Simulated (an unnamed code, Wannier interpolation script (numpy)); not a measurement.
# MnPd: Hall response under strain

How sensitive is the Hall response of MnPd to the lattice?

Calculated with the unnamed code; PBE, plane waves, spinors with spin–orbit coupling; Wannier interpolation.

Most raw output is cut from this account.

**1. Starting point**

The structure is cubic, space group Pm-3m (No. 221). The conventional cell has a = 3.110 Å, b = 3.110 Å, c = 3.110 Å, α = 90.00°, β = 90.00°, γ = 90.00°. Nearest to Mn lie 8 Pd at 2.69 Å. Nearest to Pd lie 8 Mn at 2.69 Å. Farther neighbours are not listed.

The cell is taken from the Materials Project. The cell comes from a database of computed structures and need not be a phase that has been made.

**2. The state with spin–orbit coupling, the unnamed code**

Without spin–orbit coupling the anomalous Hall conductivity of a collinear magnet vanishes, so the run uses two-component states. It also sets the energy scale for the windows of the Wannier step. With the coupling on, the direction of the moments lowers the symmetry and decides which components may be finite. A path through the zone is solved too, as a test for the model.

Starting order: parallel moments, majority spin along (0.00, 0.00, 1.00).

The input, input.yaml:

```yaml
crystal:
  lattice:
    - [3.11012508, 0.0, 0.0]
    - [0.0, 3.11012508, 0.0]
    - [0.0, 0.0, 3.11012508]
  atoms:
    - { symbol: Mn, position: [0.0, 0.0, 0.0], spin: 3.5, spin_axis: [0.0, 0.0, 1.0] }
    - { symbol: Pd, position: [0.5, 0.5, 0.5] }
kpoints:
  mp_grid: { grid: [7, 7, 7] }
  band_path:
    path:
      - [0.0, 0.0, 0.0]
      - [0.0, 0.5, 0.0]
      - [0.5, 0.5, 0.0]
      - [0.0, 0.0, 0.0]
      - [0.5, 0.5, 0.5]
      - [0.0, 0.5, 0.0]
    npoints: 15
scf:
  occupations: { method: fermi_dirac, width: 0.05 }
  n_extra_bands: 21
  max_iter: 120
hamiltonian:
  xc: pbe
  pseudopotentials: { kind: nc_fr }
magnetization:
  noncollinear: true
  spin_orbit: true
basis:
  ecutwfc: 1040.0
output:
  write_bands: true
  eigenvalues: true
checkpoint:
  write: ck
```

The run is started by

```
$ dft run input.yaml --threads 2 --pin off --max-ram 5120MiB --backend cpu --events-out ev --progress --plain --runs-dir out
```

It took 78 s on 2 threads of Arm Neoverse V1, shared host; peak memory 0.67 GiB; 2.6 min of CPU time.

Read from the output:

- Fermi energy: 17.47 eV
- magnetization: 4.531 μB

The run ends ferromagnetic, in the typed pattern.

The cutoff lies under the one recommended for these potentials, to save time; total energies need not be converged at it.

**3. The Wannier set**

The dense sums are done on a tight-binding model made from this coarse mesh. The frozen window covers the Fermi energy, where the model has to be best; the outer window reaches high to give the trial orbitals states to project on.

Trial orbitals: Mn 4s, Mn 4p, Mn 3d, Pd 5s, Pd 5p and Pd 4d (36 spinor functions). The windows are counted from the Fermi energy of the run before: outer to 40.8 eV above it, frozen to 3.0 eV.

input.yaml, the sections that differ from step 2:

```yaml
kpoints:
  mp_grid: { grid: [7, 7, 7] }
checkpoint:
  read: ck
  post_process_only: true
output:
  wannier:
    kmesh: [5, 5, 5]
    projections:
      - { species: Mn, l: s, shell: 4 }
      - { species: Mn, l: p, shell: 4 }
      - { species: Mn, l: d, shell: 3 }
      - { species: Pd, l: s, shell: 5 }
      - { species: Pd, l: p, shell: 5 }
      - { species: Pd, l: d, shell: 4 }
    seedname: w
    disentanglement:
      window: [9.13, 58.3]
      frozen_window: [9.13, 20.47]
      conv_tol: 1.0e-07
      mix: 1.0
    minimise: true
    conv_tol: 1.0e-05
    max_iter: 1500
    write_tb: true
    ahc: { kmesh: [15, 15, 15], sigma_tolerance_s_per_cm: 25.0 }
# crystal, scf, hamiltonian, magnetization, basis: as in step 2
```

Wall time 3.8 min (2 threads); peak memory 1.7 GiB.

This step gave:

```yaml
gauge_invariant_spread: 25.06 Å²
total_spread: 30.77 Å²
line_searches_of_the_spread: 36
subspace_iterations: 42
mean_miss_of_frozen_states_between_mesh_points: 0.002802 eV
```

The run warns that some states missed the solver's threshold; the test on the path below shows whether that reached the model.

**4. Sums over the zone**

The Berry curvature peaks sharply where spin–orbit coupling splits states near the Fermi energy, so the sum is repeated on finer meshes, and a temperature smooths the occupation step.

A script picks the subspace from the projections, lowers the spread by a short descent, and takes spin and orbital operators from the orthonormalised projections. Pairs of states closer than 0.02 eV are damped in the spin and orbital sums (the key broadening serves the optics alone). Meshes are rounded to multiples of the Wannier mesh, and the results are averaged over the point group, which imposes its zeros and equalities. The tops of the windows are set anew from the energies on the Wannier mesh. Vectors are given as (σ_yz, σ_zx, σ_xy). The axis is that of the majority spin, which the programs print as a positive magnetization (up less down electrons); the magnetic moment of electrons points against their spin, so papers that count along it give the other sign.

The input, berry.in:

```
seed = w
model = projections
fermi_energy = 17.46898
temperature = 100
threads = 2
electrons = 17
moments = 0.000 -0.000 3.740  0.000 -0.000 0.417
meshes = 15 15 15  35 35 35  50 50 50
reduce_mesh = true
outer_window = 9.13 57.96
frozen_window = 9.13 20.47
subspace_iterations = 15
spread_steps = 150
start = atomic
broadening = 0.1
plane = -0.5 -0.5 -0.0  1 0 0  0 1 0
plane_points = 61
node_window = 0.2
node_mesh = 14
tight_binding_limit = true
bands_file = bands.tsv
path = 0 0 0  0 0.5 0  0.5 0.5 0  0 0 0  0.5 0.5 0.5  0 0.5 0
check_window = 1.5
```

The run is started by

```
$ python berry.py berry.in
```

It took 2.4 min on 2 threads; peak memory 0.57 GiB.

Counting electrons on the dense mesh moves the Fermi energy by -107 meV from the typed one; the mesh and smearing of the self-consistent run and the miss of the model all enter. All sums of the script use the moved value.

The model follows the run's bands within 1.5 eV of the Fermi energy to 17 meV r.m.s. and 75 meV at worst, inside the 50 and 400 meV that were set as limits.

On the meshes from coarse to fine the Hall conductivity along the spin axis at 100 K reads 267, -152 and -88 S/cm. The last step changes it by about 73 %, so the sum is not converged.

On the meshes from coarse to fine the spin Hall component z:xy at 100 K reads 136, 30 and 57 (hbar/e) S/cm. The last step changes it by about 48 %, so the sum is not converged.

T = 100 K, mesh [50, 50, 50]. Table of anomalous Hall conductivity, xy by shift of the Fermi energy, zero at the neutral filling:

shift of the Fermi energy (eV), anomalous Hall conductivity, xy (S/cm) and a bar from the least value:
```
    -1.50       -490 ####
    -1.40       -821 ##
    -1.35       -652 ###
    -1.25       -635 ###
    -1.20       -648 ###
    -1.10       -489 ####
    -1.00       -538 ###
    -0.95       -349 ####
    -0.85       -257 #####
    -0.75       -168 #####
    -0.70       -104 ######
    -0.60       -579 ###
    -0.55       -674 ###
    -0.45       -539 ###
    -0.35      -1050 #
    -0.30       4739 ##############################
    -0.20       -100 ######
    -0.10      -1220 
    -0.05       -147 #####
     0.00        -88 ######
     0.05         61 ######
     0.10         33 ######
     0.20       -105 ######
     0.30         92 #######
     0.35       -180 #####
     0.45       -682 ###
     0.55       -579 ###
     0.60       -336 ####
     0.70       -292 #####
     0.75         22 ######
     0.85       -452 ####
     0.95        296 ########
     1.00       -112 ######
     1.10       -772 ##
     1.20         25 ######
     1.25         59 ######
     1.35       -413 ####
     1.40       -458 ####
     1.50       -425 ####
```

T = 100 K, mesh [50, 50, 50]. The spin Hall conductivity, z:xy by shift of the Fermi energy, zero at the neutral filling:

shift of the Fermi energy (eV), spin Hall conductivity, z:xy ((hbar/e) S/cm) and a bar from the least value:
```
    -1.50        410 #####################
    -1.35        572 ##########################
    -1.20        605 ###########################
    -1.05        696 ##############################
    -0.95        529 ########################
    -0.80        384 ####################
    -0.65        102 ##########
    -0.50        -65 #####
    -0.35       -160 ##
    -0.20         62 #########
    -0.05         41 ########
     0.00         57 #########
     0.05         58 #########
     0.20         86 ##########
     0.35         77 #########
     0.50         37 ########
     0.65         64 #########
     0.80        -83 ####
     0.95       -138 ##
     1.05       -209 
     1.20         45 ########
     1.35       -133 ###
     1.50       -120 ###
```

**5. SCF on spinors, the unnamed code**

The cell is changed (volume strain +0.060, counted from the unstrained cell), and the chain is run anew.

Starting order: parallel moments, majority spin along (0.00, 0.00, 1.00).

The cell differs from the one that the last finished run ended in (a 3.110 → 3.171 Å, b 3.110 → 3.171 Å, c 3.110 → 3.171 Å).

input.yaml, the sections that differ from step 3:

```yaml
crystal:
  lattice:
    - [3.17112341, 0.0, 0.0]
    - [0.0, 3.17112341, 0.0]
    - [0.0, 0.0, 3.17112341]
  atoms:
    - { symbol: Mn, position: [0.0, 0.0, 0.0], spin: 3.5, spin_axis: [0.0, 0.0, 1.0] }
    - { symbol: Pd, position: [0.5, 0.5, 0.5] }
kpoints:
  mp_grid: { grid: [7, 7, 7] }
  band_path:
    path:
      - [0.0, 0.0, 0.0]
      - [0.0, 0.5, 0.0]
      - [0.5, 0.5, 0.0]
      - [0.0, 0.0, 0.0]
      - [0.5, 0.5, 0.5]
      - [0.0, 0.5, 0.0]
    npoints: 15
output:
  write_bands: true
  eigenvalues: true
checkpoint:
  write: ck
# scf, hamiltonian, magnetization, basis: as in step 3
```

The run is started by

```
$ dft run input.yaml --threads 2 --pin off --max-ram 5120MiB --backend cpu --events-out ev --progress --plain --runs-dir out
```

The job ended after 76 s (2 threads; peak memory 0.69 GiB; 2.5 min of CPU time).

This step gave:

* Fermi energy: 16.24 eV
* magnetization: 4.543 μB

The run ends ferromagnetic, in the typed pattern.

**6. Wannier functions**

The Wannier step is made anew for this run.

Trial orbitals: Mn 4s, Mn 4p, Mn 3d, Pd 5s, Pd 5p and Pd 4d (36 spinor functions). The windows are counted from the Fermi energy of the run before: outer to 39.3 eV above it, frozen to 3.0 eV.

input.yaml, the sections that differ from step 5:

```yaml
kpoints:
  mp_grid: { grid: [7, 7, 7] }
checkpoint:
  read: ck
  post_process_only: true
output:
  wannier:
    kmesh: [4, 4, 4]
    projections:
      - { species: Mn, l: s, shell: 4 }
      - { species: Mn, l: p, shell: 4 }
      - { species: Mn, l: d, shell: 3 }
      - { species: Pd, l: s, shell: 5 }
      - { species: Pd, l: p, shell: 5 }
      - { species: Pd, l: d, shell: 4 }
    seedname: w
    disentanglement: { window: [8.25, 55.51], frozen_window: [8.25, 19.24] }
# crystal, scf, hamiltonian, magnetization, basis: as in step 5
```

The job ended after 2.3 min (2 threads; peak memory 1 GiB; 4.5 min of CPU time).

The run warns that some states missed the solver's threshold; the test on the path below shows whether that reached the model.

The run wrote the overlaps, projections and energies for the next step.

**7. Sums over the zone**

The script again builds its own model from the overlaps and sums it.

The input, berry.in:

```
seed = w
model = projections
fermi_energy = 16.23959
temperature = 100
threads = 2
electrons = 17
moments = 0.000 -0.000 3.785  0.000 0.000 0.367
meshes = 16 16 16  36 36 36  56 56 56
reduce_mesh = true
outer_window = 8.25 55.37
frozen_window = 8.25 19.24
subspace_iterations = 15
spread_steps = 150
start = atomic
l_leaves_out = 2 5  # p shells of the metals
broadening = 0.05
plane = -0.5 -0.5 -0.0  1 0 0  0 1 0
plane_points = 61
node_window = 0.2
node_mesh = 14
tight_binding_limit = true
bands_file = bands.tsv
path = 0 0 0  0 0.5 0  0.5 0.5 0  0 0 0  0.5 0.5 0.5  0 0.5 0
check_window = 1.5
```

The run is started by

```
$ python berry.py berry.in
```

The job ended after 65 s (2 threads; peak memory 0.33 GiB).

Counting electrons on the dense mesh moves the Fermi energy by -99 meV from the typed one; the mesh and smearing of the self-consistent run and the miss of the model all enter. All sums of the script use the moved value.

The model follows the run's bands within 1.5 eV of the Fermi energy to 16 meV r.m.s. and 147 meV at worst, inside the 50 and 400 meV that were set as limits.

On the meshes from coarse to fine the Hall conductivity along the spin axis at 100 K reads 147, 1 and 94 S/cm. The last step changes it by about 99 %, so the sum is not converged.

On the meshes from coarse to fine the spin Hall component z:xy at 100 K reads 106, 17 and 43 (hbar/e) S/cm. The last step changes it by about 61 %, so the sum is not converged.

**8. The other members**

The remaining members follow the same steps, on meshes that follow the cell. Their meshes and the values on the three meshes of the zone sum are listed; a run whose values don't stand shows the reason.

```csv
run,SCF mesh,Wannier mesh,finest sum,net moment (μB),"Hall value where the run is magnetic, else spin Hall, on the three meshes"
axial strain +0.040,7×7×7,5×5×4,55×55×44,4.53,"-260, -136, -153"
axial strain +0.020,7×7×7,5×5×4,55×55×44,4.54,"445, -28, 11"
volume strain +0.030,7×7×7,5×5×5,50×50×50,4.54,"249, 68, -323"
```

**9. Trends**

```csv
run,Hall conductivity along the spin axis (S/cm),spin Hall conductivity ((hbar/e) S/cm),"miss along the path near the Fermi energy, r.m.s. (eV)",core-minutes
unstrained,-88,57,0.0174,15
volume strain +0.060,94,43,0.0155,9.3
axial strain +0.040,-153,21,0.0167,10
axial strain +0.020,11,96,0.0172,10
volume strain +0.030,-323,91,0.0164,10
```

The runs together. Anomalous Hall conductivity against shift of the Fermi energy, zero at the neutral filling:

```csv
shift of the Fermi energy (eV),unstrained (S/cm),volume strain +0.060 (S/cm),axial strain +0.040 (S/cm),axial strain +0.020 (S/cm),volume strain +0.030 (S/cm)
-1.50,-490,-208,-850,-672,-534
-1.40,-821,-756,-690,-544,-980
-1.25,-635,-711,-822,-590,-798
-1.15,-419,-597,-12.6,-691,-630
-1.00,-538,-544,-524,-342,-423
-0.90,-472,-240,-463,-254,-339
-0.80,-359,-118,-131,-151,-131
-0.65,-384,-131,-306,-333,-194
-0.55,-674,-20.3,-417,-385,-383
-0.40,-578,-1088,-440,-380,-904
-0.30,4739,-1755,-331,-293,-409
-0.20,-100,96.8,-365,-136,13.7
-0.05,-147,112,-73,-24.5,273
0.00,-87.5,93.5,-153,11.3,-323
0.05,61.1,34.4,-77.3,-61.2,55
0.20,-105,-10.2,-114,-169,-120
0.30,91.9,-104,-134,-272,-97.6
0.40,-203,-505,-41.7,-155,-165
0.55,-579,80.8,-230,-598,-361
0.65,23.1,-334,-321,-242,43.1
0.80,158,-472,-530,-418,-23.4
0.90,-442,-3305,-846,-769,-1432
1.00,-112,-704,-590,-1025,-721
1.15,-347,-1070,286,120,-733
1.25,58.9,-119,178,142,211
1.40,-458,-404,-222,-242,-457
1.50,-425,-339,-456,-196,-648
```

**10. Results**

```
Hall conductivity along the spin axis, unstrained           : -88 S/cm, in doubt
Hall conductivity along the spin axis, volume strain +0.060 : 94 S/cm, in doubt
Hall conductivity along the spin axis, axial strain +0.040  : -153 S/cm, in doubt
Hall conductivity along the spin axis, axial strain +0.020  : 11 S/cm, in doubt
Hall conductivity along the spin axis, volume strain +0.030 : -323 S/cm, in doubt
```

What this shows: The Hall conductivity along the spin axis spans -323 to 94, but some of these values are in doubt, so no trend is shown. Atoms moved with the cell and were not relaxed. In doubt for unstrained: the Hall value (not converged in the mesh; on the coarsest mesh the averaging over the point group removed a part that isn't small against it) and the spin Hall value (not converged in the mesh; on the coarsest mesh the averaging over the point group removed a part that isn't small against it). In doubt for volume strain +0.060: the Hall value (not converged in the mesh) and the spin Hall value (not converged in the mesh; on the coarsest mesh the averaging over the point group removed a part that isn't small against it). In doubt for axial strain +0.040: the Hall value (not converged in the mesh) and the spin Hall value (not converged in the mesh; on the coarsest mesh the averaging over the point group removed a part that isn't small against it). In doubt for axial strain +0.020: the Hall value (not converged in the mesh; on the coarsest mesh the averaging over the point group removed a part that isn't small against it) and the spin Hall value (not converged in the mesh; on the coarsest mesh the averaging over the point group removed a part that isn't small against it). In doubt for volume strain +0.030: the Hall value (not converged in the mesh) and the spin Hall value (on the coarsest mesh the averaging over the point group removed a part that isn't small against it). The net moments of the self-consistent runs, an atom, are 2.27 μB (unstrained), 2.27 μB (volume strain +0.060), 2.27 μB (axial strain +0.040), 2.27 μB (axial strain +0.020) and 2.27 μB (volume strain +0.030). The last mesh step of the sums reaches 391 S/cm, and differences under that aren't resolved. The key l_leaves_out is set in some of the runs alone, so the orbital Hall values in their logs rest on different operators. Some of the Wannier steps also ran the program's own minimisation, which adds to their cost and isn't used in the sums. Axial strain changes the main axis by the stated share at fixed volume. Only the intrinsic part is computed; wherever there are carriers, scattering adds side-jump and skew parts of either sign. The typed magnetic state was kept; it was not shown to be the lowest, and a real sample may order otherwise. The cell comes from a database of computed structures and need not be a phase that has been made.

[Logs and program files are shortened in this print: banners, set-up blocks, solver, clock and traceback lines can be left out without a mark of their own.]

[Logs are printed without paths, hosts, clocks, repeated set-up lines and the standing remarks that a program may print on its own settings, such as how far it seeks lower states.]

[Hosts, paths, dates, database ids (printed as entryN), source tags and the programs' standing remarks are cut or masked in the printed files.]

[Where a cell is said to come from a database of computed structures, the database is the Materials Project.]

[Lattice constants of own cells that a recipe calls measured were typed without a cited source.]
